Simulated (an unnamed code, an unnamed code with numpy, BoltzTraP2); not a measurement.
# MnF2: deformation potentials from strained cells

Aim: how do the band edges of MnF2 move and split under small strains?

Method: DFT PBEsol+U, scalar-relativistic, plane waves, PAW, in the unnamed code.

Report form: the programs' logs are mostly left out.

In doubt: warnings of the run leave room for a lower electronic state (steps 2, 4, 5, 6, 7, 8, 9), so energies may not be the lowest and differences between runs may mislead.

## 1. Set-up

Symmetry: P4_2/mnm, No. 136, tetragonal system. Conventional cell: a = 4.874 Å, b = 4.874 Å, c = 3.311 Å, α = 90.00°, β = 90.00°, γ = 90.00°. Nearest to Mn lie 6 F at 2.10 to 2.13 Å. Nearest to F lie 3 Mn at 2.10 to 2.13 Å. Farther neighbours and most contacts between anions are not listed.

## 2. Run at the given cell

The cell keeps its given size, so that the results do not carry the functional's error in volume. The ions relax in it.

Input file input.yaml:

```yaml
crystal:
  lattice:
    - [4.8738, 0.0, 0.0]
    - [0.0, 4.8738, 0.0]
    - [0.0, 0.0, 3.3107]
  atoms:
    - { symbol: Mn, position: [0.0, 0.0, 0.0], spin: 4.65 }
    - { symbol: Mn, position: [0.5, 0.5, 0.5], spin: 4.65 }
    - { symbol: F, position: [0.3053, 0.3053, 0.0] }
    - { symbol: F, position: [0.1947, 0.8053, 0.5] }
    - { symbol: F, position: [0.6947, 0.6947, 0.0] }
    - { symbol: F, position: [0.8053, 0.1947, 0.5] }
kpoints:
  mp_grid: { grid: [6, 6, 8] }
hamiltonian:
  xc: pbesol
  hubbard: { sites: [{ species: Mn, l: d, u_eff: 3.9 }] }
scf:
  occupations: { method: gaussian, width: 0.02 }
output:
  forces: true
  stress: true
  eigenvalues: true
  populations: true
  write_density: true
  write_potential: true
  elf: true
  volumetric_format: npy
magnetization:
  spin_polarized: true
relax:
  adjacent_minimum: "off"
  f_tol: 0.001
  max_steps: 60
```

The run is started by

```console
> dft run input.yaml --threads 4 --pin off --max-ram 16384MiB --backend cpu --events-out ev --progress --plain --runs-dir out
```

The job ended after 16 s (4 threads of Arm Neoverse V2, shared host; peak memory 0.63 GiB; 59 s of CPU time).

Hardly anything moved in the relaxation; the energy changed by under 0.2 meV an atom.

Numbers from this step:

| Item | Value |
| --- | --- |
| free energy | -10940.5135 eV |
| magnetization | 10.000 μB |
| absolute magnetization | 10.00 μB |
| site moments | 4.226, 4.226, 0.06878, 0.06878, 0.06878, 0.06878 μB |
| pressure | 1.496 GPa |
| energy per atom | -1823.4189 eV |
| volume per atom | 13.11 Å³ |
| gap by spin | 2.254, 6.202 eV |
| VBM k | 0, 0, 0 |
| CBM k | 0, 0, 0 |
| gap on the ground-state mesh | 2.254 eV |
| direct gap on the ground-state mesh | 2.254 eV |

## 3. Effective masses

The curvature is taken from levels at small steps around each extremum, in 13 directions and at two step lengths.

Input file input.yaml:

```yaml
crystal:
  lattice:
    - [4.8738, 0.0, 0.0]
    - [0.0, 4.8738, 0.0]
    - [0.0, 0.0, 3.3107]
  atoms:
    - { symbol: Mn, position: [0.0, 0.0, 0.0], spin: 4.65 }
    - { symbol: Mn, position: [0.5, 0.5, 0.5], spin: 4.65 }
    - { symbol: F, position: [0.3051638658, 0.3051638658, 0.0] }
    - { symbol: F, position: [0.1948361342, 0.8051638658, 0.5] }
    - { symbol: F, position: [0.6948361342, 0.6948361342, 0.0] }
    - { symbol: F, position: [0.8051638658, 0.1948361342, 0.5] }
kpoints:
  mp_grid: { grid: [6, 6, 8] }
hamiltonian:
  xc: pbesol
  hubbard: { sites: [{ species: Mn, l: d, u_eff: 3.9 }] }
scf:
  occupations: { method: gaussian, width: 0.01 }
  n_extra_bands: 12
output:
  eigenvalues: true
  populations: true
  eigenstates:
    kpoints:
      - [0.0, 0.0, 0.0]
      - [0.006205515, 0.0, 0.0]
      - [0.0, 0.006205515, 0.0]
      - [0.0, 0.0, 0.004215314]
      - [0.004387962, 0.004387962, 0.0]
      - [0.004387962, -0.004387962, 0.0]
      - [0.004387962, 0.0, 0.002980677]
      - [0.004387962, 0.0, -0.002980677]
      [... 151 more points cut here ...]
magnetization:
  spin_polarized: true
checkpoint:
  read: start.run
  write: ck
  compress: false
  write_wavefunctions: false
  write_every: 100000
```

Wall time 12 s (4 threads); peak memory 0.85 GiB; 42 s of CPU time.

This step gave:

| Quantity | Value |
| --- | --- |
| free energy | -10940.5136 eV |
| site moments | 4.226, 4.226, 0.06877, 0.06877, 0.06877, 0.06877 μB |
| gap | 2.254 eV |
| least direct gap at the extrema | 2.254 eV |

Principal masses from central differences at 0.008 and 0.03 1/Å; none where several bands meet, where no mass tensor could be fitted or where the gap at the point is too small for a parabola. Band extrema:

```
      band  point  k1    k2    k3  valleys in the zone  degeneracy  E - E_VBM (eV)  direct gap there (eV)  m1 (m_e)  m2 (m_e)  m3 (m_e)  DOS mass of one valley (m_e)  conductivity mass (m_e)  non-parabolicity (1/eV)
conduction      Γ   0     0     0                    1           1           2.254                  2.254     0.457     0.487     0.487                         0.477                    0.477                        -
   valence      Γ   0     0     0                    1           1               0                  2.254      1.69      1.69      1.79                          1.73                     1.73                        -
   valence      R   0  -0.5  -0.5                    2           2         -0.3239                  5.168         -         -         -                             -                        -                        -
```

The refined gap is 2.254 eV, within a few meV of the value on the ground-state mesh.

## 4. Strained cell: uniform, +0.5 %

Uniform scaling of the cell gives the volume potentials and the stiffness against it.

The cell differs from the one that the last finished run ended in (a 4.874 → 4.898 Å, b 4.874 → 4.898 Å, c 3.311 → 3.327 Å).

Input file input.yaml:

```yaml
crystal:
  lattice:
    - [4.898169, 0.0, 0.0]
    - [0.0, 4.898169, 0.0]
    - [0.0, 0.0, 3.3272535]
  atoms:
    - { symbol: Mn, position: [0.0, 0.0, 0.0], spin: 4.65 }
    - { symbol: Mn, position: [0.5, 0.5, 0.5], spin: 4.65 }
    - { symbol: F, position: [0.3051638658, 0.3051638658, 0.0] }
    - { symbol: F, position: [0.1948361342, 0.8051638658, 0.5] }
    - { symbol: F, position: [0.6948361342, 0.6948361342, 0.0] }
    - { symbol: F, position: [0.8051638658, 0.1948361342, 0.5] }
kpoints:
  mp_grid: { grid: [4, 4, 6] }
hamiltonian:
  xc: pbesol
  hubbard: { sites: [{ species: Mn, l: d, u_eff: 3.9 }] }
scf:
  occupations: { method: gaussian, width: 0.01 }
  n_extra_bands: 8
output:
  forces: true
  stress: true
  eigenvalues: true
  populations: true
  eigenstates: { kpoints: [[0.0, 0.0, 0.0], [0.0, 0.0, 0.0]] }
  write_potential: true
  volumetric_format: npy
magnetization:
  spin_polarized: true
relax:
  adjacent_minimum: "off"
  f_tol: 0.002
  max_steps: 30
```

The job ended after 7.3 s (4 threads; peak memory 0.49 GiB; 27 s of CPU time).

No atom moved by 0.005 Å in the relaxation.

A gap read on the k-mesh alone can miss the band edges.

From the run's Fermi level; bands 1 to 58 are filled; both spin channels merged, filled and empty levels each in order. Levels at the listed points:

```
k1  k2  k3  band 56 (eV)  band 57 (eV)  band 58 (eV)  band 59 (eV)  band 60 (eV)  band 61 (eV)
 0   0   0        -1.718        -1.718        -1.142         1.142         2.132         3.588
 0   0   0        -1.718        -1.718        -1.142         1.142         2.132         3.588
```

The pressure is 0.06 GPa.

## 5. Strained cell: uniform, -0.5 %

The opposite sign, so that central differences cancel the even orders.

The cell differs from the one that the last finished run ended in (a 4.898 → 4.849 Å, b 4.898 → 4.849 Å, c 3.327 → 3.294 Å).

input.yaml, as its differences from that of step 4:

```diff
@@ -2,5 +2,5 @@
   lattice:
-    - [4.898169, 0.0, 0.0]
-    - [0.0, 4.898169, 0.0]
-    - [0.0, 0.0, 3.3272535]
+    - [4.849431, 0.0, 0.0]
+    - [0.0, 4.849431, 0.0]
+    - [0.0, 0.0, 3.2941465]
   atoms:
```

It took 7.6 s on 4 threads; peak memory 0.48 GiB; 27 s of CPU time.

No atom moved by 0.005 Å in the relaxation.

From the run's Fermi level; bands 1 to 58 are filled; both spin channels merged, filled and empty levels each in order. Levels at the listed points:

```
k1  k2  k3  band 56 (eV)  band 57 (eV)  band 58 (eV)  band 59 (eV)  band 60 (eV)  band 61 (eV)
 0   0   0        -1.745        -1.745        -1.113         1.113          2.08         3.473
 0   0   0        -1.745        -1.745        -1.113         1.113          2.08         3.473
```

The pressure is 3.04 GPa.

## 6. Strained cell: along x, +0.5 %

A stretch along x gives the potentials and stresses for that axis.

The cell differs from the one that the last finished run ended in (a 4.849 → 4.898 Å, b 4.849 → 4.874 Å, c 3.294 → 3.311 Å).

input.yaml, as its differences from that of step 5:

```diff
@@ -2,5 +2,5 @@
   lattice:
-    - [4.849431, 0.0, 0.0]
-    - [0.0, 4.849431, 0.0]
-    - [0.0, 0.0, 3.2941465]
+    - [4.898169, 0.0, 0.0]
+    - [0.0, 4.8738, 0.0]
+    - [0.0, 0.0, 3.3107]
   atoms:
```

The job ended after 8.8 s (4 threads; peak memory 0.55 GiB; 30 s of CPU time).

No atom moved by 0.005 Å in the relaxation.

From the run's Fermi level; bands 1 to 58 are filled; both spin channels merged, filled and empty levels each in order. Levels at the listed points:

```
k1  k2  k3  band 56 (eV)  band 57 (eV)  band 58 (eV)  band 59 (eV)  band 60 (eV)  band 61 (eV)
 0   0   0        -1.727        -1.724        -1.133         1.133         2.119         3.546
 0   0   0        -1.727        -1.724        -1.133         1.133         2.119         3.546
```

## 7. Strained cell: along x, -0.5 %

The same strain reversed: the difference of the two runs gives the linear term.

The cell differs from the one that the last finished run ended in (a 4.898 → 4.849 Å).

input.yaml, as its differences from that of step 6:

```diff
@@ -2,3 +2,3 @@
   lattice:
-    - [4.898169, 0.0, 0.0]
+    - [4.849431, 0.0, 0.0]
     - [0.0, 4.8738, 0.0]
```

Run time: 8.9 s. Hardware: 4 threads; peak memory 0.54 GiB; 32 s of CPU time.

No atom moved by 0.005 Å in the relaxation.

From the run's Fermi level; bands 1 to 58 are filled; both spin channels merged, filled and empty levels each in order. Levels at the listed points:

```
k1  k2  k3  band 56 (eV)  band 57 (eV)  band 58 (eV)  band 59 (eV)  band 60 (eV)  band 61 (eV)
 0   0   0         -1.74        -1.736        -1.121         1.121         2.094         3.516
 0   0   0         -1.74        -1.736        -1.121         1.121         2.094         3.516
```

## 8. Strained cell: along z, +0.5 %

A stretch along z gives the potentials and stresses for that axis.

The cell differs from the one that the last finished run ended in (a 4.849 → 4.874 Å, c 3.311 → 3.327 Å).

input.yaml, as its differences from that of step 7:

```diff
@@ -2,5 +2,5 @@
   lattice:
-    - [4.849431, 0.0, 0.0]
+    - [4.8738, 0.0, 0.0]
     - [0.0, 4.8738, 0.0]
-    - [0.0, 0.0, 3.3107]
+    - [0.0, 0.0, 3.3272535]
   atoms:
```

Wall time 7.9 s (4 threads); peak memory 0.49 GiB.

From the run's Fermi level; bands 1 to 58 are filled; both spin channels merged, filled and empty levels each in order. Levels at the listed points:

```
k1  k2  k3  band 56 (eV)  band 57 (eV)  band 58 (eV)  band 59 (eV)  band 60 (eV)  band 61 (eV)
 0   0   0        -1.731        -1.731        -1.129         1.129         2.107         3.558
 0   0   0        -1.731        -1.731        -1.129         1.129         2.107         3.558
```

## 9. Strained cell: along z, -0.5 %

The cell differs from the one that the last finished run ended in (c 3.327 → 3.294 Å).

input.yaml, as its differences from that of step 8:

```diff
@@ -4,3 +4,3 @@
     - [0.0, 4.8738, 0.0]
-    - [0.0, 0.0, 3.3272535]
+    - [0.0, 0.0, 3.2941465]
   atoms:
```

Run time: 7.8 s. Hardware: 4 threads; peak memory 0.49 GiB.

From the run's Fermi level; bands 1 to 58 are filled; both spin channels merged, filled and empty levels each in order. Levels at the listed points:

```
k1  k2  k3  band 56 (eV)  band 57 (eV)  band 58 (eV)  band 59 (eV)  band 60 (eV)  band 61 (eV)
 0   0   0        -1.733        -1.733        -1.125         1.125         2.105         3.503
 0   0   0        -1.733        -1.733        -1.125         1.125         2.105         3.503
```

## 10. Deformation potentials

Levels of different cells share no zero. Differences between bands need none; single edges are taken against the potential at the nuclei.

This step: DFT PBEsol+U, scalar-relativistic, plane waves, PAW (unnamed code with numpy post-processing).

This step gave:

```
modulus for uniform scaling (Voigt)     : 99.4 GPa
conduction volume potential             : -4.546 eV, from the electrostatic potential at the nuclei
valence volume potential                : -6.49 eV, from the electrostatic potential at the nuclei
longitudinal constants                  : 107.5, 107.5, 173.5 GPa, along x, y and z of the run's Cartesian frame, ions relaxed
effective acoustic potentials           : 4.82, 6.46 eV, electrons and holes, as the scattering model takes them: the volume part, with a shear part where a uniaxial potential or b and d were obtained; below cubic symmetry the r.m.s. over the strain directions that were run, each counted once
bulk modulus                            : 96 GPa
volume deformation potential of the gap : 1.945 eV, dE_gap/dlnV
pressure coefficient of the gap         : -23.2 meV/GPa
```

Central differences at +-0.005; hydro per unit volume strain; mean over a degenerate set; potential at the nuclei: smooth potential under a Gaussian of 0.2 Å, mean over atoms; neither reference gives absolute potentials. Deformation, by row:

```
strain        band  point  kx (Å⁻¹)  ky (Å⁻¹)  kz (Å⁻¹)  dE/d(strain), from the electrostatic potential at the nuclei (eV)  the same from the deepest semicore band (eV)  lowest branch less the mean (eV)  highest branch less the mean (eV)
 hydro  conduction      Γ         0         0         0                                                             -4.546                                             -                                 -                                  -
 hydro     valence      Γ         0         0         0                                                              -6.49                                             -                                 -                                  -
    xx  conduction      Γ         0         0         0                                                             -4.086                                             -                                 -                                  -
    xx     valence      Γ         0         0         0                                                             -6.582                                             -                                 -                                  -
    zz  conduction      Γ         0         0         0                                                             -5.451                                             -                                 -                                  -
    zz     valence      Γ         0         0         0                                                             -6.339                                             -                                 -                                  -
```

One per cent more volume, by uniform scaling, moves the gap of 2.25 eV by +19 meV.

## 11. Results

```
modulus for uniform scaling (Voigt)     : 99.4 GPa
conduction volume potential             : -4.546 eV, from the electrostatic potential at the nuclei
valence volume potential                : -6.49 eV, from the electrostatic potential at the nuclei
longitudinal constants                  : 107.5, 107.5, 173.5 GPa, along x, y and z of the run's Cartesian frame, ions relaxed
effective acoustic potentials           : 4.82, 6.46 eV, electrons and holes, as the scattering model takes them: the volume part, with a shear part where a uniaxial potential or b and d were obtained; below cubic symmetry the r.m.s. over the strain directions that were run, each counted once
bulk modulus                            : 96 GPa
volume deformation potential of the gap : 1.945 eV, dE_gap/dlnV
pressure coefficient of the gap         : -23.2 meV/GPa
```

In words: The gap changes by 1.95 eV per unit of uniform volume strain, and by -23 meV per GPa of hydrostatic pressure. Uniform shrinking of the cell narrows the gap. Pressure strains the axes unevenly, so the pressure coefficient follows from the strain along each axis and is not the volume potential over the bulk modulus. Differences between bands need no reference. Shifts of a single edge depend on the reference, and the one used here is not absolute. The cell is held at the given size, where this functional leaves a pressure of 1.5 GPa; gaps, masses and elastic constants belong to that cell. The cell carries a net moment that comes from the starting order; the ground state may order otherwise, with other bands. Heavy hole masses rest on level differences of a few meV, which the changing plane-wave count disturbs at this cutoff; they can be off by a quarter. Below cubic symmetry pressure strains the axes unequally, so the pressure coefficient is built from the potentials along the axes and differs from −a/B. With a net moment the two band edges can belong to opposite spins, so this gap need not be an optical one.

[Launcher and loader lines and one remark on files are left out of these logs.]

[Logs are printed without paths, hosts, clocks, repeated set-up lines and the standing remarks that a program may print on its own settings, such as how far it seeks lower states.]

[Hosts, paths, dates, database ids (printed as entryN), source tags and the programs' standing remarks are cut or masked in the printed files.]
